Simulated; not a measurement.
# Charge state +1 of V_F in CaF2 (Fm-3m)

Aim: the structure, spin and electronic states of V_F in CaF2 (Fm-3m) with charge +1. The model is a cell of 384 host atoms with 1 F taken out.

Calculated with an electronic-structure code; plane-wave PAW DFT, PBEsol; relaxation and single points of a defect supercell at fixed charge in a uniform background.

## (1) The structure

The cell holds 383 atoms: 128 Ca and 255 F. Cell: a = 18.776 Å, b = 18.776 Å, c = 18.776 Å, α = 109.5°, β = 109.5°, γ = 109.5°. It derives from CaF2 (space group Fm-3m). Nearest the centre at fractional (0.500, 0.500, 0.375): Ca293 at 2.35 Å, Ca290 at 2.35 Å, Ca336 at 2.35 Å, Ca16 at 2.35 Å, F125 at 2.71 Å, F32 at 2.71 Å, F212 at 2.71 Å, F310 at 2.71 Å. The cell carries charge +1.

Screening for the image-charge correction: ε∞ = 2.32, ε0 = 8.08, computed on the host (DFPT, PBEsol).

The cell's shortest repeat is 18.8 Å.

## (2) Relaxation, PBEsol

Random displacements of about 0.04 Å break the site symmetry at the start, so that the relaxation can reach a distorted minimum if there is one. Forces are taken at the zone centre alone. The cell holds 1 electron fewer than the neutral one, with a uniform background that keeps it neutral on the whole.

The input, qp1.relax/input.yaml:

```yaml
crystal:
  lattice:
    - [-5.42030279, 5.42030279, 5.42030279]
    - [5.42030279, -5.42030279, 5.42030279]
    - [5.42030279, 5.42030279, -5.42030279]
  atoms:
    - { symbol: Ca, position: [0.0, 0.0, 0.0] }
    - { symbol: Ca, position: [0.0, 0.25, 0.75] }
    - { symbol: Ca, position: [0.0, 0.5, 0.5] }
    - { symbol: Ca, position: [0.0, 0.75, 0.25] }
    - { symbol: Ca, position: [0.25, 0.0, 0.75] }
    - { symbol: Ca, position: [0.25, 0.25, 0.5] }
    - { symbol: Ca, position: [0.25, 0.5, 0.25] }
    - { symbol: Ca, position: [0.25, 0.75, 0.0] }
    - { symbol: Ca, position: [0.5, 0.0, 0.5] }
    - { symbol: Ca, position: [0.5, 0.25, 0.25] }
    - { symbol: Ca, position: [0.5, 0.5, 0.0] }
    - { symbol: Ca, position: [0.5, 0.75, 0.75] }
    - { symbol: Ca, position: [0.75, 0.0, 0.25] }
    - { symbol: Ca, position: [0.75, 0.25, 0.0] }
    - { symbol: Ca, position: [0.75, 0.5, 0.75] }
    - { symbol: Ca, position: [0.75, 0.75, 0.5] }
    - { symbol: F, position: [0.0, 0.0, 0.25] }
    - { symbol: F, position: [0.0, 0.25, 0.0] }
    - { symbol: F, position: [0.0, 0.5, 0.75] }
    - { symbol: F, position: [0.0, 0.75, 0.5] }
    - { symbol: F, position: [0.25, 0.0, 0.0] }
    - { symbol: F, position: [0.25, 0.25, 0.75] }
    - { symbol: F, position: [0.25, 0.5, 0.5] }
    - { symbol: F, position: [0.25, 0.75, 0.25] }
    - { symbol: F, position: [0.5, 0.0, 0.75] }
    - { symbol: F, position: [0.5, 0.25, 0.5] }
    - { symbol: F, position: [0.5, 0.5, 0.25] }
    - { symbol: F, position: [0.5, 0.75, 0.0] }
    - { symbol: F, position: [0.75, 0.0, 0.5] }
    - { symbol: F, position: [0.75, 0.25, 0.25] }
    - { symbol: F, position: [0.75, 0.5, 0.0] }
    - { symbol: F, position: [0.75, 0.75, 0.75] }
    - { symbol: F, position: [0.0, 0.0, 0.75] }
    - { symbol: F, position: [0.0, 0.25, 0.5] }
    - { symbol: F, position: [0.0, 0.5, 0.25] }
    - { symbol: F, position: [0.0, 0.75, 0.0] }
    - { symbol: F, position: [0.25, 0.0, 0.5] }
    - { symbol: F, position: [0.25, 0.25, 0.25] }
    - { symbol: F, position: [0.25, 0.5, 0.0] }
    - { symbol: F, position: [0.25, 0.75, 0.75] }
    - { symbol: F, position: [0.5, 0.0, 0.25] }
    - { symbol: F, position: [0.5, 0.25, 0.0] }
    - { symbol: F, position: [0.5, 0.5, 0.75] }
    - { symbol: F, position: [0.5, 0.75, 0.5] }
    - { symbol: F, position: [0.75, 0.0, 0.0] }
    - { symbol: F, position: [0.75, 0.25, 0.75] }
    - { symbol: F, position: [0.75, 0.5, 0.5] }
    - { symbol: F, position: [0.75, 0.75, 0.25] }
  supercell: [2, 2, 2]
  defects: [{ vacancy: 320 }]
total_charge: 1
basis:
  ecutwfc: 420
  xc_grid: 2
hamiltonian:
  xc: pbesol
  pseudopotentials: { kind: paw, paw: { folder: soft_1 }, xc_functional: pbe }
kpoints:
  mp_grid: { grid: [1, 1, 1] }
scf:
  occupations: { method: fixed }
  max_iter: 80
output:
  forces: true
  charged_corrections:
    epsilon: 2.32
    static_epsilon: 8.08
    defect_position: [0.5, 0.5, 0.375]
relax:
  f_tol: 0.02
  max_steps: 60
  random_displacement: { amplitude: 0.04, seed: 364 }
checkpoint:
  write: "../qp1.relax.run"
  compress: false
  write_wavefunctions: true
  write_every: 100000
```

Run with:

```bash
dft run input.yaml --threads 32 --pin off --max-ram 84787MiB --backend cuda --events-out ev --progress --plain --runs-dir out --max-vram 78GiB
```

Numbers of over 12 decimals in the logs are rounded to 6 here.

What it wrote:

```text
[... repeated set-up lines and file paths are left out, and long positions are rounded to six places ...]
Engine: dft, aarch64-unknown-linux-gnu
Pseudopotentials: kind: paw
Pseudopotential: Ca, paw, valence charge 10, recommended cutoff 420 eV (normal), soft_1/Ca.paw
Pseudopotential: F, paw, valence charge 7, recommended cutoff 420 eV (normal), soft_1/F.paw
Functional definition: PBEsol
  exchange = pbesol_x
  correlation = pbesol_c
[...]
Crystal: 383 atoms, lattice volume = 5095.897 Å³
Basis set: ecut = 420 eV, 99417 PW (Γ), exchange–correlation on 256×256×256 points (8 copies of the dense FFT grid, shifted against one another)
Bands: 1915, of which v1, the nominal top of the filled ones, is band 1532 counted from 1 (1531 counted from 0)
Symmetry: 1 space group operations
k-points: 1
Non-local potential: Ca, projectors of the file, l = 0: 3, l = 1: 2, l = 2: 2
Non-local potential: F, projectors of the file, l = 0: 2, l = 1: 2, l = 2: 1
PAW form: soft (Blöchl's): semilocal exchange-correlation on the pseudo side does not see the compensation charge
PAW frozen core: Ca, regenerated for the run's functional, and the local potential with it (the file was generated under x = pbe(κ = 0.804, μ = 0.219515), c = pbe(β = 0.066725))
PAW frozen core: F, regenerated for the run's functional, and the local potential with it (the file was generated under x = pbe(κ = 0.804, μ = 0.219515), c = pbe(β = 0.066725))
PAW one-centre angular grid: Ca, 110 points (default); XC on 64 Gauss nodes
PAW one-centre angular grid: F, 110 points (default); XC on 64 Gauss nodes
Initial density: superposition of atomic densities (chi_scale 0.1, normalization cell, long waves kept (reshape's long-wave potential 0.30 eV rms))
Initial wavefunctions: pseudopotential atomic-orbital guess
[...]
Functional: x = pbesol(κ = 0.804, μ = 0.123457), c = pbesol(β = 0.046)
SCF iter   1: F=—  HF=-434933.470846 eV  |Δ(HF+E_count)|=         —  Δρ=1.73e-1  dr2=1.44e3  Hψ=5778
preconditioner: auto → Resta (q_TF=auto, 2.507 Å⁻¹)  ε∞=3.8  [insulator: Δε(μ)=1.100 eV  Ē_g=16.496 eV  n_scr=1408 (ndim 8)  ℏωp=27.6 eV  f_vac=0.000  ε∞_Penn≈3.8]
SCF iter   2: F=—  HF=-434561.957309 eV  |Δ(HF+E_count)|=    3.72e2  Δρ=6.63e-2  dr2=1.57e2  Hψ=4362
[...]
SCF iter  10: F=-434516.704704 eV  HF=-434516.704699 eV  |Δ(HF+E_count)|=   4.15e-5  Δρ=7.83e-6  dr2=2.74e-6  Hψ=6212
SCF 1 converged in 10 iterations: F = -434516.704704 eV  dr2 = 2.74e-6
  greatest PAW one-centre occupation: 0.995 electrons in one spin orbital (limit 2), on the Ca atom at site 288 (counted from 0), in its partial waves of l = 0
relax step   1: F+E_penalty+E_count = -434516.70470443 eV  Δ(F+E_penalty+E_count) = +0.000e0 eV  max|allowed force component| = 1.507e0 eV/Å  Δτ_max = 0.0000 Å  (10 SCF iters, dr2 threshold 1.00e-5 eV, accepted)
[... the SCF cycles and remarks between the steps are left out from here to the last step ...]
relax step   2: F+E_penalty+E_count = -434519.47494877 eV  Δ(F+E_penalty+E_count) = -2.770e0 eV  max|allowed force component| = 4.509e-1 eV/Å  Δτ_max = 0.1948 Å  (7 SCF iters, dr2 threshold 1.00e-4 eV, accepted)
relax step   3: F+E_penalty+E_count = -434520.13891158 eV  Δ(F+E_penalty+E_count) = -6.640e-1 eV  max|allowed force component| = 7.803e-2 eV/Å  Δτ_max = 0.1332 Å  (7 SCF iters, dr2 threshold 1.27e-5 eV, accepted)
[...]
SCF iter   1: F=—  HF=-434520.159789 eV  |Δ(HF+E_count)|=         —  Δρ=8.93e-4  dr2=2.88e-2  Hψ=4121
[...]
SCF iter   2: F=—  HF=-434520.151500 eV  |Δ(HF+E_count)|=   8.29e-3  Δρ=3.97e-4  dr2=5.19e-3  Hψ=3194
SCF iter   3: F=—  HF=-434520.159791 eV  |Δ(HF+E_count)|=   8.29e-3  Δρ=7.90e-5  dr2=2.14e-4  Hψ=2806
SCF iter   4: F=—  HF=-434520.148707 eV  |Δ(HF+E_count)|=   1.11e-2  Δρ=4.03e-5  dr2=4.96e-5  Hψ=3072
SCF iter   5: F=—  HF=-434520.149555 eV  |Δ(HF+E_count)|=   8.48e-4  Δρ=9.93e-6  dr2=4.33e-6  Hψ=2944
SCF iter   6: F=—  HF=-434520.149558 eV  |Δ(HF+E_count)|=   2.84e-6  Δρ=2.18e-6  dr2=2.72e-7  Hψ=3069
SCF iter   7: F=—  HF=-434520.149558 eV  |Δ(HF+E_count)|=   4.01e-7  Δρ=2.14e-6  dr2=1.39e-7  Hψ=5148
SCF iter   8: F=-434520.149558 eV  HF=-434520.149558 eV  |Δ(HF+E_count)|=   6.87e-9  Δρ=3.77e-7  dr2=5.78e-9  Hψ=4852
SCF 4 converged in 8 iterations: F = -434520.149558 eV  dr2 = 5.78e-9
[...]
relax step   4: F+E_penalty+E_count = -434520.14955800 eV  Δ(F+E_penalty+E_count) = -1.065e-2 eV  max|allowed force component| = 1.072e-2 eV/Å  Δτ_max = 0.0247 Å  (8 SCF iters, accepted)
[...]
NSCF: frozen V_eff on 1 k-points
the band table was solved once a step of the walk had ended and its energy, with any forces and stress, was formed, with the checks that follow a solve (8067 applications of the Hamiltonian). They found nothing against the state; [...]
SCF converged after 8 iterations
Free energy (F): -434520.149558 eV
Harris-Foulkes:  -434520.149558 eV  (|F-HF|=1.11e-8)
Internal energy: -434520.149558 eV  (E = F + TS)
E sigma→0 (E₀):  -434520.149558 eV
Fermi energy:    3.436642 eV
--- Per-component energies (eV) ---
  E_band       = -23316.757261
  E_kinetic    = 83106.024754
  E_local      = -227851.942423  (includes V_loc(G=0)·N_el)
  E_nonlocal   = 33952.231888
  E_hartree    = 80373.214335
  E_xc         = -35768.882084
  E_vxc        = -45480.775939  (∫ρ·V_xc dr)
  E_paw        = -158503.199970  (= ΣΔE_a)
  E_vpaw       = -27788.904527  (= ΣTr[D̂ρ^β])
  E_aug_tail   = 0.177598  (compensation charges beyond the density's cutoff)
  E_ewald      = -209853.802228
  E_core_change = 26.028571  (= ΣΔE_core)
  E_smearing   = -0.000000  (= −TS)
  E_closure    = -0.000000  (closes the sum)
  E_deformation_potential = 15.410083  (in the stress; not in F)
  Σ components = -434520.149558   (vs F -434520.149558, Δ=0.00e0)
--- Forces (eV/Å), atoms counted from 1 ---
  atom   1  Ca    -0.00008287    -0.00181914    -0.00133196
  atom   2  Ca     0.00054654    -0.00133030    -0.00125849
  [... 4 atoms left out ...]
  [... 377 more lines of this table ...]
  max |Σ_I F_I| component: 1.61e-5 eV/Å
--- Charged-cell corrections in eV (Makov–Payne, q = +1.000 e, ε = 8.080) ---
  F (periodic)     = -434520.149558  (uncorrected; the corrections below are reported, never added to it)
  E_corr1          = +0.149567  (monopole, q²α_M/2εL)
  F Makov-Payne    = -434519.999991  (F + E_corr1; no measured alignment; for a localised charge, not one spread in a band: unchecked)
  no potential alignment in this run, which stands beside a crystal: run the host's input off dft write-host-input, and read the two finished runs by dft place-levels (neither reads a slab, a wire or a sheet, whose cell leaves a vacuum)
--- Band table (eV) ---
  k-point 0: bands = ["-32.4150", "-32.4101", "-32.4098", "-32.4091", "-32.4017", "-32.4011", "-32.3991", "-32.3989", "-32.3986", [... rest cut ...]
--- Relaxed structure (4 steps of the walk, 4 accepted, 0 SCFs on fresh bases) ---
  F+E_penalty+E_count = -434520.14955800 eV   max|allowed force component| = 1.072e-2 eV/Å
  atoms:
    - { symbol: Ca, position: [-0.000823, -0.000764, -0.000523] }
    - { symbol: Ca, position: [0.000160, 0.125076, 0.374966] }
    [... 4 atoms left out ...]
  [... 377 more lines of this table ...]
```

Wall time 15 s (1 × NVIDIA GB200 with 32 threads of Arm Neoverse V2, shared host); peak memory 6.1 GiB.

The steps of the relaxation:

```csv
step,energy less that of the first step (eV),largest force component (eV/Å)
1,0.0000,1.5074
2,-2.7702,0.4509
3,-3.4342,0.0780
4,-3.4449,0.0107
```

The atoms that moved most (Å, from the sites as typed, ahead of the random displacement):

```csv
atom,dx,dy,dz,length
F310,0.001,0.001,-0.252,0.252
F212,0.252,0.000,-0.001,0.252
F125,0.000,0.252,-0.001,0.252
F32,0.000,0.000,0.251,0.251
F353,-0.251,-0.001,-0.001,0.251
F356,0.001,-0.251,0.001,0.251
Ca293,-0.104,0.104,0.104,0.180
Ca16,-0.104,-0.104,-0.104,0.180
```

The largest force component ends at 0.0107 eV/Å, within the tolerance of 0.02 eV/Å. The energy fell by 3.44 eV, counted from the randomly displaced start.

The atoms nearest to the centre after the run:

```csv
atom,distance (Å)
F310,2.458
F212,2.458
F356,2.458
F32,2.459
F125,2.459
F353,2.459
Ca293,2.526
Ca336,2.526
Ca290,2.527
Ca16,2.527
```

## (3) Single point

The input, qp1.gamma/input.yaml:

```yaml
crystal:
  checkpoint: "../qp1.relax.run"
  host: checkpoint
total_charge: 1
basis:
  ecutwfc: 420
  xc_grid: 2
hamiltonian:
  xc: pbesol
  pseudopotentials: { kind: paw, paw: { folder: soft_1 }, xc_functional: pbe }
kpoints:
  mp_grid: { grid: [1, 1, 1] }
scf:
  occupations: { method: fixed }
  max_iter: 80
output:
  forces: true
  charged_corrections:
    epsilon: 2.32
    static_epsilon: 8.08
    defect_position: [0.5, 0.5, 0.375]
  eigenvalues: true
checkpoint:
  read: "../qp1.relax.run"
  write: "../qp1.gamma.run"
  compress: false
  write_wavefunctions: false
  write_every: 100000
```

What it wrote:

```text
[...]
crystal.checkpoint: the structure is that of <dir>, a `relax` run, at its step 4: its result, under pbesol at a charge of 1 e; 383 atoms read, 0 with a starting moment; crystal.structure_sha256 for this input is
[...]
device memory: the entry about to start is reckoned to put 20.7 GiB on a device that reports 172.7 GiB free (of which the cap on the GPU budget leaves the run 78.0 GiB)
GPU FFT provider: cuFFT
GPU libraries: cuBLAS 13.8.1, cuFFT 12.4.0, cuSOLVER 12.3.2
GPU matrix products: emulated (plane waves: as basis.precision tells), large ones in fixed point in workspaces of 1.00 GiB
Crystal: 383 atoms, lattice volume = 5095.897 Å³
Basis set: ecut = 420 eV, 99417 PW (Γ), exchange–correlation on 256×256×256 points (8 copies of the dense FFT grid, shifted against one another)
Bands: 1915, of which v1, the nominal top of the filled ones, is band 1532 counted from 1 (1531 counted from 0)
[... 1 set-up line as in the run before ...]
[...]
k-points: 1
[...]
Stability of the state it starts from, as read at its close in the unpolarized treatment: not read negative (Ritz values of 1 − χ₀K, real part plus size of imaginary part, from 0.98 to 1.1, by its mixing steps under no symmetry)
[...]
GPU buffer pool allocated for 2097152 grid points (all kernels)
GPU transforms: local potential and band sums: pruned to the plane-wave sphere, on 125×125×125
[...]
SCF iter   1: F=—  HF=-434520.149558 eV  |Δ(HF+E_count)|=         —  Δρ=3.77e-7  dr2=5.79e-9  Hψ=4646
[...]
SCF iter   2: F=-434520.149558 eV  HF=-434520.149558 eV  |Δ(HF+E_count)|=   6.46e-9  Δρ=2.06e-7  dr2=2.64e-9  Hψ=3439
SCF 1 converged in 2 iterations: F = -434520.149558 eV  dr2 = 2.64e-9
[...]
SCF converged after 2 iterations
Free energy (F): -434520.149558 eV
[...]
Internal energy: -434520.149558 eV  (E = F + TS)
E sigma→0 (E₀):  -434520.149558 eV
Fermi energy:    3.436641 eV
[...]
--- Forces (eV/Å), atoms counted from 1 ---
  atom   1  Ca    -0.00008293    -0.00181937    -0.00133202
  atom   2  Ca     0.00054655    -0.00133019    -0.00125853
  [... 4 atoms left out ...]
  [... 377 more lines of this table ...]
  max |Σ_I F_I| component: 8.95e-6 eV/Å
--- Charged-cell corrections in eV (Makov–Payne, q = +1.000 e, ε = 2.320 of the electrons, 8.080 with the ions) ---
[...]
E_corr1          = +0.520907  (monopole, q²α_M/2εL)
  F Makov-Payne    = n/a  (the rows are of the electrons' constant alone; dft place-levels tells what screens the charge)
[...]
--- Band table (eV) ---
[...]
```

It took 4.2 s on 1 × NVIDIA GB200 with 32 threads; peak memory 3.6 GiB; 10 s of CPU time.

## (4) Levels and charges at this geometry

The energy is taken again at one point at (¼, ¼, ¼), on the same structure. This run also reports how far each state near the gap is spread.

The sampling is now one point at (¼, ¼, ¼).

qp1.quarter/input.yaml, as its differences from qp1.gamma/input.yaml of step 3:

```diff
@@ -11,3 +11,3 @@
 kpoints:
-  mp_grid: { grid: [1, 1, 1] }
+  mp_grid: { grid: [1, 1, 1], shift: [0.25, 0.25, 0.25] }
 scf:
@@ -22,5 +22,6 @@
   eigenvalues: true
+  eigenstates: { localisation: true }
 checkpoint:
   read: "../qp1.relax.run"
-  write: "../qp1.gamma.run"
+  write: "../qp1.quarter.run"
   compress: false
```

What it wrote:

```text
[...]
GPU FFT provider: cuFFT
GPU libraries: cuBLAS 13.8.1, cuFFT 12.4.0, cuSOLVER 12.3.2
[...]
Crystal: 383 atoms, lattice volume = 5095.897 Å³
Basis set: ecut = 420 eV, 99417 PW (Γ), exchange–correlation on 256×256×256 points (8 copies of the dense FFT grid, shifted against one another)
Bands: 1915, of which v1, the nominal top of the filled ones, is band 1532 counted from 1 (1531 counted from 0)
[... 1 set-up line as in the run before ...]
[...]
k-points: 1
[...]
GPU buffer pool allocated for 2097152 grid points (all kernels)
[...]
GPU projectors: on the FFT box's points about the atoms, with room for 2010085 of them (8 bands a pass); [...]
[...]
iter 1 solved again at ethr=1.19e-8 eV; its pass at ethr=3.10e-3 eV (dr2=3.66e-4 eV) is discarded
[...]
SCF iter   4: F=-434520.181710 eV  HF=-434520.181710 eV  |Δ(HF+E_count)|=   2.06e-7  Δρ=1.70e-7  dr2=9.27e-10  Hψ=12658
SCF 1 converged in 4 iterations: F = -434520.181710 eV  dr2 = 9.27e-10
[...]
SCF converged after 4 iterations
Free energy (F): -434520.181710 eV
[...]
Internal energy: -434520.181710 eV  (E = F + TS)
E sigma→0 (E₀):  -434520.181710 eV
Fermi energy:    3.330966 eV
[...]
--- Forces (eV/Å), atoms counted from 1 ---
  atom   1  Ca    -0.00008149    -0.00181827    -0.00133029
  atom   2  Ca     0.00054577    -0.00132899    -0.00125876
  [... 4 atoms left out ...]
  [... 377 more lines of this table ...]
  max |Σ_I F_I| component: 2.70e-6 eV/Å
[...]
E_corr1          = +0.520907  (monopole, q²α_M/2εL)
[...]
--- Band table (eV) ---
[...]
```

Wall time 21 s (1 × NVIDIA GB200 with 32 threads); peak memory 5.3 GiB.

The column dr2 measures how far the density is from self-consistency, as an energy; F and HF (Harris–Foulkes) agree once it is small.

Under PBEsol at one point at (¼, ¼, ¼) the largest force component on this structure is 0.01 eV/Å.

From eigenstates.tsv, first k-point; energies on the run's zero. The participation number counts the atoms that a state is spread over, of 383; bands count from 0.

```csv
spin,band,energy (eV),occupation,participation,largest share on,share
both,1526,3.329,2.00,115.7,F131,0.02
both,1527,3.330,2.00,147.9,F69,0.02
both,1528,3.330,2.00,147.2,F272,0.02
both,1529,3.330,2.00,114.3,F83,0.02
both,1530,3.331,2.00,106.0,F273,0.02
both,1531,3.331,2.00,106.2,F213,0.02
both,1532,10.523,0.00,21.8,F32,0.07
both,1533,11.089,0.00,245.6,F119,0.01
both,1534,11.089,0.00,243.0,F83,0.01
both,1535,11.090,0.00,241.4,F213,0.01
both,1536,11.288,0.00,139.9,Ca336,0.03
```

Under PBEsol at one point at (¼, ¼, ¼), the highest filled state is spread over 106 of 383 atoms, and the lowest empty one, 7.19 eV above it, is spread over 22 of 383 atoms.

From the caveats of place-levels on the PBEsol run of this state at one point at (¼, ¼, ¼), each cut to its opening words:

- charge +1: how wide its charge is, is not read beside other atoms or cores, and a band state would take no correction

## (5) What came out

```
charge                                                                 : +1
total moment                                                           : none, the run has no spin polarisation
energy gained in the first finished relaxation of this state as set up : 3.44 eV, from the randomly displaced start
largest displacement from the ideal sites                              : 0.25 Å
atoms nearest to the centre                                            : F 2.46, F 2.46, F 2.46, F 2.46, F 2.46, F 2.46 Å
correction by place-levels, image charge and alignment (PBEsol)        : 0.13 eV
highest filled state at the first k-point                              : spread over 106 of 383 atoms
lowest empty state at the first k-point                                : 7.19 eV above it, spread over 22 of 383 atoms
```

What this shows: At charge +1 the cell relaxes by 3.44 eV from its start (a figure that depends in part on that start) in its first finished relaxation; after the last one (PBEsol) atoms stand up to 0.25 Å from the ideal sites; at the first k-point the highest filled state is spread over 106 of 383 atoms and the lowest empty one lies 7.19 eV above it. place-levels (PBEsol) holds charge +1 at 0 μB, and puts (+1/0) at 6.03 eV above the valence top, with a gap of 7.25 eV. The energy fell by 3.445 eV from the randomly displaced start; against the sites as typed, F310 ends farthest off, by 0.25 Å. What this leaves open: one k-point off the zone centre stands for the whole zone; PBEsol makes the gap too small and tends to spread out bound carriers.

[Logs are printed without paths, hosts, clocks, repeated set-up lines and the standing remarks that a program may print on its own settings, such as how far it seeks lower states.]

[Hosts, paths, dates, database ids (printed as entryN), source tags and the programs' standing remarks are cut or masked in the printed files.]

[A defect's name tells the site on which it was built; relaxed atoms can leave that site.]

[For some hosts the program warned that the k-mesh of the response run may be too coarse for force constants and the static dielectric constant; such warnings are not shown here.]
